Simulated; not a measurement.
# Monolayer GaGeTe: surface electronic structure

Wanted: the bands by layer, the work function or ionisation potential, and valence spectra of monolayer GaGeTe.

Method: DFT, r2SCAN, plane-wave PAW, default files, scalar-relativistic, in the first sound run; inputs show where later runs differ.

Report form: the programs' logs are mostly left out.

## 1. The starting structure

Symmetry: R-3m, No. 166, trigonal system. The conventional cell has a = 4.072 Å, b = 4.072 Å, c = 36.015 Å, α = 90.00°, β = 90.00°, γ = 120.00°. Nearest to Te lie 3 Ga at 2.67 Å. Ge has 1 Ga at 2.44 Å and 3 Ge at 2.48 Å nearest. Nearest to Ga lie 1 Ge at 2.44 Å and 3 Te at 2.67 Å. Farther neighbours and most contacts between anions are not listed.

## 2. The crystal that the slab is cut from

The crystal itself, as given and without relaxation, is the reference for what the surface changes.

input.yaml reads:

```yaml
crystal:
  lattice:
    - [2.0360825463, 1.1755328062, 12.0049082522]
    - [-2.0360825463, 1.1755328062, 12.0049082522]
    - [0.0, -2.3510656124, 12.0049082522]
  atoms:
    - { symbol: Te, position: [0.88636525, 0.88636525, 0.88636525] }
    - { symbol: Te, position: [0.11363475, 0.11363475, 0.11363475] }
    - { symbol: Ge, position: [0.67776313, 0.67776313, 0.67776313] }
    - { symbol: Ge, position: [0.32223687, 0.32223687, 0.32223687] }
    - { symbol: Ga, position: [0.74540703, 0.74540703, 0.74540703] }
    - { symbol: Ga, position: [0.25459297, 0.25459297, 0.25459297] }
kpoints:
  mp_grid: { grid: [8, 8, 8] }
scf:
  occupations: { method: fermi_dirac, width: 0.02 }
  n_extra_bands: 12
hamiltonian:
  xc: r2scan
  pseudopotentials: { kind: paw }
output:
  forces: true
  stress: true
  efg: { contact_densities: true }
  dos:
    projected: true
    de: 0.05
    e_range: [-30, 12]
    nscf_kmesh: { grid: [12, 12, 12] }
```

Run with:

```
> dft run input.yaml --threads 4 --pin off --max-ram 12288MiB --backend cpu --events-out ev --progress --plain --runs-dir out
```

Wall time 43 s (4 threads of Intel Xeon Platinum 8375C at 2.90GHz (Ice Lake), shared host); peak memory 1.6 GiB; 2.7 min of CPU time.

This step gave:

```
free energy                                    : -30177.7806 eV
Fermi energy                                   : 7.405 eV
symmetry operations                            : 12
pressure                                       : -0.09001 GPa
gap on the k-mesh                              : 0.5970 eV
zero of energy                                 : valence-band maximum
share of occupied states in no projected shell : 0.0024 of the occupied states in the window
```

Simulated valence spectra by photon energy, shown to 13 eV, since a deeper line would dwarf them at some energies; the 100 % can be that line's tail at the edge; this run's widths, added to any smearing of the DOS itself: Gaussian 0.35 eV, Lorentzian 0.2 eV plus 0.03 an eV of depth. Table of intensity by binding energy, zero at the valence-band maximum; values in % of the maximum within 13 eV:

```csv
binding energy (eV),21.2 eV,150 eV,1486.7 eV,5414.7 eV
-1.0,1.26,4.06,2.20,1.30
-0.5,1.92,4.49,2.92,1.85
0.0,4.62,5.71,5.74,4.06
0.5,15.2,9.95,16.6,12.4
1.0,32.5,16.5,33.8,25.2
1.5,66.2,27.8,66.8,51.7
2.0,96.4,37.6,96.3,75.9
2.5,94.5,37.2,95.9,77.2
3.0,86.3,36.3,90.6,73.1
3.5,75.1,34.3,81.5,65.6
4.0,58.7,29.1,65.0,51.8
4.5,18.9,16.4,25.9,21.4
5.0,11.7,16.6,22.9,20.6
5.5,15.3,21.9,33.3,31.6
6.0,16.5,24.0,36.4,34.3
6.5,24.4,31.3,51.9,48.8
7.0,21.4,32.6,50.7,47.3
7.5,9.08,26.4,31.3,28.8
8.0,6.54,26.8,28.4,25.8
8.5,5.53,28.0,27.2,24.4
9.0,2.72,24.2,16.6,13.7
9.5,2.42,27.8,18.7,15.7
10.0,3.68,38.0,31.5,28.4
10.5,3.39,44.5,35.9,33.2
11.0,2.23,56.8,47.5,47.4
11.5,-,88.0,86.7,95.7
12.0,-,89.0,75.8,81.2
12.5,-,89.9,57.7,56.2
```

The spectra weight each projected shell by its atomic cross section (Dirac–Hartree–Slater) and angular factor, for unpolarised light with the analyser at 90° from the beam. Broadening, on top of any smearing of the DOS itself: a Gaussian of 0.35 eV and a Lorentzian of 0.2 eV plus 0.03 times the binding energy (full widths), Fermi edge at 20 K. Curves are cut 10 eV under the photon energy, above any shell that the free atom's threshold puts out of reach, or at the lower edge of the window: 11.2 eV at 21.2 eV, 26.8 eV at 150 eV, 26.8 eV at 1486.7 eV and 26.8 eV at 5414.7 eV. Dipole terms alone, which is rough above 3 keV; no background, satellites or final-state effects.

How the area divides among the shells (%):

```csv
shell,21.2 eV,150 eV,1486.7 eV,5414.7 eV
Te 5s,0.1,0.5,4.0,19.8
Te 5p,69.6,0.4,7.1,23.8
Ge 4s,0.0,0.4,2.8,11.0
Ge 4p,23.6,0.3,2.6,4.3
Ge 3d,0.0,50.1,45.2,18.1
Ga 4s,0.1,0.3,2.0,7.8
Ga 4p,6.6,0.1,1.1,1.7
Ga 3d,0.0,47.9,35.2,13.5
```

## 3. Relaxation

System of this step: GaGeTe. The cell holds 6 atoms: 2 Te, 2 Ga and 2 Ge. Cell: a = 4.072 Å, b = 4.072 Å, c = 23.185 Å, α = 90.0°, β = 90.0°, γ = 120.0°. It derives from GaGeTe. How the cell was made: sheets cut from a layered crystal; 1 sheet. Regions: L1, 1 atom (1 Te); L2, 1 atom (1 Ga); L3, 1 atom (1 Ge); mid, 1 atom (1 Ge); rest, 2 atoms (1 Ga and 1 Te). Vacuum lies along c.

The cut or typed positions aren't at rest, and spectra shift with geometry, so the relaxation comes first. A dispersion term is on.

input.yaml reads:

```yaml
crystal:
  lattice:
    - [4.072165093, 0.0, 0.0]
    - [-2.036082546, 3.526598419, 0.0]
    - [0.0, 0.0, 23.1850484881]
  atoms:
    - { symbol: Te, position: [0.666666667, 0.333333333, 0.676515665] }
    - { symbol: Ga, position: [0.333333333, 0.666666667, 0.622312123] }
    - { symbol: Ge, position: [0.333333333, 0.666666667, 0.517236801] }
    - { symbol: Ge, position: [0.0, 0.0, 0.482763199] }
    - { symbol: Ga, position: [0.0, 0.0, 0.377687877] }
    - { symbol: Te, position: [0.666666667, 0.333333333, 0.323484335] }
kpoints:
  mp_grid: { grid: [6, 6, 1] }
scf:
  occupations: { method: fermi_dirac, width: 0.02 }
  n_extra_bands: 8
hamiltonian:
  xc: r2scan
  pseudopotentials: { kind: paw }
  dispersion: d3bj
output:
  forces: true
  write_potential: true
  volumetric_format: []
relax:
  f_tol: 0.03
  max_steps: 45
  cell: { fix: [c, alpha, beta] }
```

Elapsed: 25 s, on 4 threads; peak memory 1.5 GiB; 92 s of CPU time.

The steps of the relaxation:

```csv
step,energy less that of the first step (eV),largest force component (eV/Å),pressure (GPa),volume (Å³)
1,0.0000,0.0649,-0.35,332.96
2,-0.0042,0.0880,0.09,329.69
3,-0.0050,0.0315,0.01,329.08
4,-0.0052,0.0037,0.00,329.82
5*,-0.0049,0.0037,-0.01,329.82
```

Relaxation steps marked * repeat the geometry before them on a plane-wave basis chosen anew for their cell, so energy and pressure can jump there.

The run keeps the 12 symmetry operations that it works with, so distortions that break them were not tested.

```csv
cell as run,before,after,change
a (Å),4.072,4.053,-0.5 %
b (Å),4.072,4.053,-0.5 %
```

The atoms that moved most (Å, along periodic axes as changes of fractional coordinates times the final cell, across vacuum about the mean position):

```csv
atom,dx,dy,dz,length
Te1,0.000,0.000,-0.014,0.014
Te6,0.000,0.000,0.014,0.014
Ga2,0.000,0.000,-0.014,0.014
Ga5,0.000,0.000,0.014,0.014
```

The relaxed structure:

```xyz
6
Lattice="4.0529 0.0000 0.0000 -2.0265 3.5099 0.0000 0.0000 0.0000 23.1850" Properties=species:S:1:pos:R:3
Te    2.0265    1.1700   15.6711
Ga    0.0000    2.3399   14.4147
Ge    0.0000    2.3399   11.9898
Ge    0.0000    0.0000   11.1952
Ga    0.0000    0.0000    8.7703
Te    2.0265    1.1700    7.5139
```

Numbers from this step:

| Quantity | Value |
| --- | --- |
| free energy | -30178.3877 eV |
| Fermi energy | 1.601 eV |
| pressure | -0.005576 GPa |
| gap on the k-mesh | 1.291 eV |
| ionisation potential, upper face | 5.196 eV |
| upper vacuum level less the lowest empty level (Kohn–Sham affinity) | 3.905 eV |
| ionisation potential, lower face | 5.196 eV |

The relaxation ends with a largest force component of 0.0037 eV/Å.

## 4. Layer-resolved bands, DOS and potential

The main run: bands along the zone's path, the projected DOS and the planar potential.

input.yaml reads:

```yaml
crystal:
  lattice:
    - [4.0529031654, -3.0e-10, 0.0]
    - [-2.0264515824, 3.5099171004, 0.0]
    - [0.0, 0.0, 23.1850484881]
  atoms:
    - { symbol: Te, position: [0.6666666667, 0.3333333333, 0.6759146093] }
    - { symbol: Ga, position: [0.3333333333, 0.6666666667, 0.6217254049] }
    - { symbol: Ge, position: [0.3333333333, 0.6666666667, 0.5171367503] }
    - { symbol: Ge, position: [0.0, 0.0, 0.4828632497] }
    - { symbol: Ga, position: [0.0, 0.0, 0.3782745951] }
    - { symbol: Te, position: [0.6666666667, 0.3333333333, 0.3240853907] }
kpoints:
  mp_grid: { grid: [6, 6, 1] }
scf:
  occupations: { method: fermi_dirac, width: 0.02 }
  n_extra_bands: 10
hamiltonian:
  xc: r2scan
  pseudopotentials: { kind: paw }
output:
  forces: true
  write_potential: true
  volumetric_format: []
  efg: { contact_densities: true }
  dos:
    projected: true
    de: 0.05
    e_range: [-30, 12]
    method: { smearing: { sigma: 0.12, scheme: gaussian } }
  eigenstates:
    kpoints:
      - [0.33333333, 0.33333333, 0.0]
      - [0.31666667, 0.31666667, 0.0]
      - [0.3, 0.3, 0.0]
      - [0.28333333, 0.28333333, 0.0]
      - [0.26666667, 0.26666667, 0.0]
      - [0.25, 0.25, 0.0]
      # [... 40 more points ...]
      - [0.36666667, 0.26666667, 0.0]
      - [0.35, 0.3, 0.0]
    e_range: [-8.0, 6.0]
    unfold:
      supercell_matrix: [[1, 0, 0], [0, 1, 0], [0, 0, 1]]
      layers:
        axis: 3
        edges: [0.15156, 0.430569, 0.430669, 0.56933, 0.56943, 0.84844]
```

It took 20 s on 4 threads; peak memory 1.6 GiB; 75 s of CPU time.

This step gave:

* free energy: -30177.6979 eV
* Fermi energy: 1.600 eV
* share of occupied states in no projected shell: 0.0026 of the occupied states in the window
* ionisation potential, upper face: 5.149 eV
* upper vacuum level less the lowest empty level (Kohn–Sham affinity): 3.906 eV
* ionisation potential, lower face: 5.149 eV
* gap on the path: 1.243 eV

A(k,E), total over k along the path and E. Zero: valence-band maximum.

Values in eV⁻¹, 12 rows by 16 columns, each cell a mean:
```
2.0 2.1 2.6 2.4 1.9 2.5 3.1 2.9 2.2 1.9 1.9 1.7 1.6 1.8 1.7 1.8
1.0 1.0 1.6 2.7 3.5 2.8 1.9 2.4 2.2 1.3 0.9 0.2 0.4 1.3 2.0 1.1
1.9 1.8 1.4 1.0 1.1 1.8 1.8 2.0 1.8 2.2 2.2 2.8 2.6 2.7 1.7 1.9
0.1 0.0 0.0 0.0 0.1 0.2 1.2 0.6 0.1 0.1 0.8 1.0 1.1 0.4 0.1 0.1
0.0 0.0 0.0 0.1 0.5 0.9 1.4 1.1 0.6 0.1 0.1 0.1 0.1 0.0 0.0 0.0
0.1 0.1 0.9 1.1 1.4 3.3 4.9 4.5 2.3 1.9 1.3 0.9 0.4 0.2 0.1 0.1
2.6 2.2 1.2 2.7 3.1 2.3 0.2 1.2 2.8 2.9 3.4 2.7 2.5 2.0 1.9 2.2
1.3 1.8 3.3 2.2 1.9 1.1 0.9 1.0 1.6 1.6 1.2 2.4 3.5 3.8 2.4 1.6
2.8 2.8 1.4 1.0 0.9 0.1 0.1 0.1 0.5 1.1 1.0 1.1 0.5 0.9 2.5 2.7
0.2 0.1 0.2 1.2 0.9 1.1 1.1 1.1 1.0 1.0 0.5 0.1 0.0 0.0 0.1 0.2
0.2 0.9 1.8 0.7 0.1 0.1 0.1 0.1 0.1 0.3 1.5 0.9 0.1 0.1 0.1 0.1
2.0 1.1 0.3 1.0 1.0 1.1 1.0 1.1 1.1 1.0 0.7 0.9 1.9 1.7 2.0 2.1
```
Columns: k along the path (Å⁻¹) from 0 to 2.45; rows upwards: E (eV) from -7.05 to 4.87.

A(k,E), top over k along the path and E. Zero: valence-band maximum.

Ten even steps from '_' (0.01 eV⁻¹) to '@' (2.79 eV⁻¹), each cell a mean:
```
__..::--------::::====******++==::::====::........____....__
++==--::::----==::..........::::::::____..::::::--====----++
......::::::--::====----::----::....::____________..--::....
________::....--------..__..--::::::::::::______..::________
======--::::::......::::::::::::::::..::--==--::::..::::====
______________________..::::________::::::..::--==--..______
________________________________________........____________
____________________________________________________________
____________________..........______________________________
____________..........::--::..::::....______________________
________....______--++@@@@@@**--......::::::..______________
__..::::..::::--**====______==--++++--::....::::::--::::..__
**++==..__..====..--..________==....--******====::......--##
..::....::++::..==............__--::____..::======**==--::..
____..++**------....__________....--::::....------====..____
::==**--....________________________..::..::________::++==::
==::__________..________________________________________::==
____________..__::::::::::::::::::..________________________
________..::::..__________________..::::____________________
______::--..__________________________..::..________________
++====..__________....______....__________::======--==++++++
____________....__________________......____________________
```
Columns: k along the path (Å⁻¹) from 0 to 2.45; rows upwards: E (eV) from -7.05 to 4.87.

A(k,E), middle over k along the path and E. Zero: valence-band maximum.

Ten even steps from '0' (0.01 eV⁻¹) to '9' (2.19 eV⁻¹), each cell a mean:
```
001254111334443311332222200200
222112442000000232100111233212
322224653346666421200000016323
000122148521001121112000041000
333311100330002554543331432233
000000000033034001135577631000
000000000003740000000000000000
000000000000000000000000000000
000000000012221000000000000000
000000222369996742100000000000
000122005444246235532210000000
012212364320002453235555432210
643103421100000102354310121136
221132001021112010000243344431
002752211210000221100034455200
567111012000000022122200001455
000000130000000002100000000000
000001200000000000110000000000
000012000000000000021000000000
000220000000000000001100000000
222000001221111210000122222222
000002421111111112430000000000
```
Columns: k along the path (Å⁻¹) from 0 to 2.45; rows upwards: E (eV) from -7.05 to 4.87.

Peaks of A(k,E) at the labelled points: for each region the eleven nearest the zero at most, each over 6 % of that point's highest, and the highest may be left out; weight and spread sum the levels within three half widths or 0.3 eV, so near peaks share levels. Peaks of the spectral function, the first 40 of 81 rows:

```csv
point,weight on,E (eV),A (1/eV),weight near the peak,rms spread of levels (eV)
K,total,-6.31,12.48,2,0
K,total,-3.89,13.05,3,0.1
K,total,-3.67,6.94,3,0.1
K,total,-2.09,14.58,3,0.037
K,total,-1.69,6.652,1,0
K,total,2.47,12.75,2,0
K,total,3.71,6.346,1,0
K,total,4.15,12.82,2,0
K,top,-6.31,5.172,0.829,0
K,top,-3.89,6.224,1.044,0.052
K,top,-2.09,4.341,1.011,0.039
K,top,-2.03,4.19,1.011,0.039
K,top,-1.69,2.929,0.445,0
K,top,2.47,4.844,0.76,0
K,top,3.71,1.584,0.245,0
K,top,4.15,5.38,0.842,0
K,middle,-6.31,2.134,0.342,0
K,middle,-3.67,5.429,0.911,0.048
K,middle,-2.09,5.885,0.976,0.014
K,middle,-1.69,0.793,0.11,0
K,middle,2.47,3.056,0.479,0
K,middle,3.71,3.171,0.51,0
K,middle,4.15,2.054,0.316,0
Γ,total,-4.71,6.356,1,0
Γ,total,-2.55,6.195,1,0
Γ,total,-0.73,15.51,4,0.049
Γ,total,-0.63,15.41,4,0.049
Γ,total,-0.09,14.32,3,0.044
Γ,total,1.29,6.408,1,0
Γ,total,1.99,6.412,1,0
Γ,total,2.59,6.492,1,0
Γ,total,3.47,12.8,2,0
Γ,total,4.47,12.78,2,0
Γ,top,-4.71,2.803,0.441,0
Γ,top,-2.55,2.197,0.355,0
Γ,top,-0.73,6.553,1.81,0.049
Γ,top,-0.63,7.372,1.81,0.049
Γ,top,-0.07,2.136,0.608,0.045
Γ,top,0.01,2.732,0.608,0.045
Γ,top,1.99,2.934,0.461,0
```

The DOS has structure finer than the step of the table below, so its rows give means over 1 eV, whole bins alone (the curve runs from -26.6 to 4.62 eV). Peaks (eV: height): total -24.5: 54.1, -15.2: 77.3; Te 5p -2.9: 3.89, -2.2: 5.24, -1.7: 3.44, -1.2: 3.11; Ge 4p -2.9: 2.17, -1.8: 2.05, -1.2: 2.22, 4.0: 1.82; Ga 4p -2.9: 1.86, -2.2: 2.06, 4.0: 2.11, 4.5: 3.11; Te 5s -12.3: 1.41, -11.6: 1.98, -11.1: 4.72.

Table of DOS by E, zero at the valence-band maximum; means over each step; 7 of 10 lines; values in states/eV/cell:

```csv
E (eV),total,Te 5p,Ge 4p,Ga 4p,Te 5s,Ge 4s,Ga 4s
-26,0,0,0,0,0,0,0
-25,11.2,1.9e-5,0.00493,0.00143,9.8e-6,0.00234,7.4e-4
-24,8.76,1.8e-5,0.00333,0.00125,6.4e-6,0.00158,6.2e-4
-23,0,0,0,0,0,0,0
-22,0,0,0,0,0,0,0
-21,0,0,0,0,0,0,0
-20,0,0,0,0,0,0,0
-19,0,0,0,0,0,0,0
-18,0,0,0,0,0,0,0
-17,0,0,0,0,0,0,0
-16,0.0246,6.0e-5,9.0e-6,6.4e-5,4.1e-4,4.6e-6,7.9e-6
-15,20.0,0.0337,0.0167,0.0126,0.0690,0.0170,0.00210
-14,0,0,0,0,0,0,0
-13,0.0709,9.5e-4,0.00100,0.00366,0.0413,0.00580,0.0179
-12,1.76,0.0433,0.0321,0.248,1.06,0.0687,0.280
-11,2.77,0.0256,0.0772,0.472,1.62,0.389,0.120
-10,1.16,0.00659,0.213,0.106,0.0524,0.722,0.0456
-9,0.348,0.00735,0.0738,0.0189,0.00318,0.205,0.0368
-8,0.839,0.0482,0.197,0.0317,0.0189,0.367,0.168
-7,1.04,0.101,0.228,0.105,0.0722,0.271,0.253
-6,2.23,0.719,0.280,0.172,0.0834,0.154,0.794
-5,1.29,0.371,0.206,0.0555,0.138,0.135,0.371
-4,0.738,0.283,0.209,0.175,0.0133,0.0281,0.0204
-3,4.47,1.94,1.15,0.982,0.0781,0.158,0.119
-2,5.32,2.88,1.26,0.943,0.0740,0.0434,0.0707
-1,3.06,1.51,1.06,0.388,0.0164,0.00320,0.0508
0,0.906,0.355,0.408,0.0849,0.00351,5.0e-4,0.0360
1,0.0676,0.00701,0.0201,0.00140,7.7e-4,0.0327,0.00384
2,2.42,0.532,0.533,0.352,0.0555,0.326,0.441
3,3.23,0.723,0.548,0.829,0.106,0.257,0.485
4,5.12,0.930,1.17,1.64,0.152,0.239,0.305
```

Simulated valence spectra by photon energy, shown to 13 eV, since a deeper line would dwarf them at some energies; the 100 % can be that line's tail at the edge; this run's widths, added to any smearing of the DOS itself: Gaussian 0.2 eV, Lorentzian 0.2 eV plus 0.08 an eV of depth. Intensity against binding energy, zero at the valence-band maximum; values in % of the maximum within 13 eV:

```csv
binding energy (eV),21.2 eV,150 eV,1486.7 eV,5414.7 eV,5950 eV
-1.0,2.23,3.37,3.87,2.83,2.83
-0.5,4.13,3.83,5.85,4.68,4.67
0.0,21.0,6.75,22.8,20.5,20.4
0.5,38.7,9.39,39.2,35.5,35.3
1.0,63.0,12.7,62.4,59.7,59.5
1.5,80.2,15.2,78.6,75.3,75.1
2.0,97.7,18.1,97.4,96.4,96.4
2.5,66.5,14.7,70.0,70.0,70.1
3.0,77.8,18.0,85.2,84.3,84.5
3.5,43.4,12.8,49.5,47.8,47.9
4.0,18.3,9.48,24.9,24.4,24.5
4.5,14.3,11.4,28.5,31.6,32.3
5.0,14.4,12.9,32.3,37.1,38.0
5.5,14.9,13.9,34.4,39.5,40.4
6.0,20.5,17.1,46.2,53.3,54.5
6.5,18.1,18.1,45.8,52.6,53.9
7.0,9.49,16.6,32.9,37.0,38.0
7.5,6.25,16.6,27.9,30.5,31.3
8.0,5.17,17.8,27.3,29.3,30.1
8.5,3.32,18.0,22.2,22.4,23.1
9.0,2.87,20.4,24.1,24.5,25.3
9.5,3.42,25.3,33.1,35.9,37.1
10.0,3.31,30.1,38.9,43.6,45.2
10.5,3.48,38.3,52.5,63.4,66.1
11.0,3.50,49.2,70.1,89.2,93.4
11.5,-,55.0,67.3,81.0,84.7
12.0,-,62.2,58.3,60.6,63.2
12.5,-,76.1,51.9,40.4,41.8
```

(Continued in part 2 of 2.)

[Logs are printed without paths, hosts, clocks, repeated set-up lines and the standing remarks that a program may print on its own settings, such as how far it seeks lower states.]

[Hosts, paths, dates, database ids (printed as entryN), source tags and the programs' standing remarks are cut or masked in the printed files.]

[Maps of the electrostatic potential energy from the program leave out the sawtooth potential of an applied field or a dipole correction, so their vacuum need not be flat; work functions include it.]
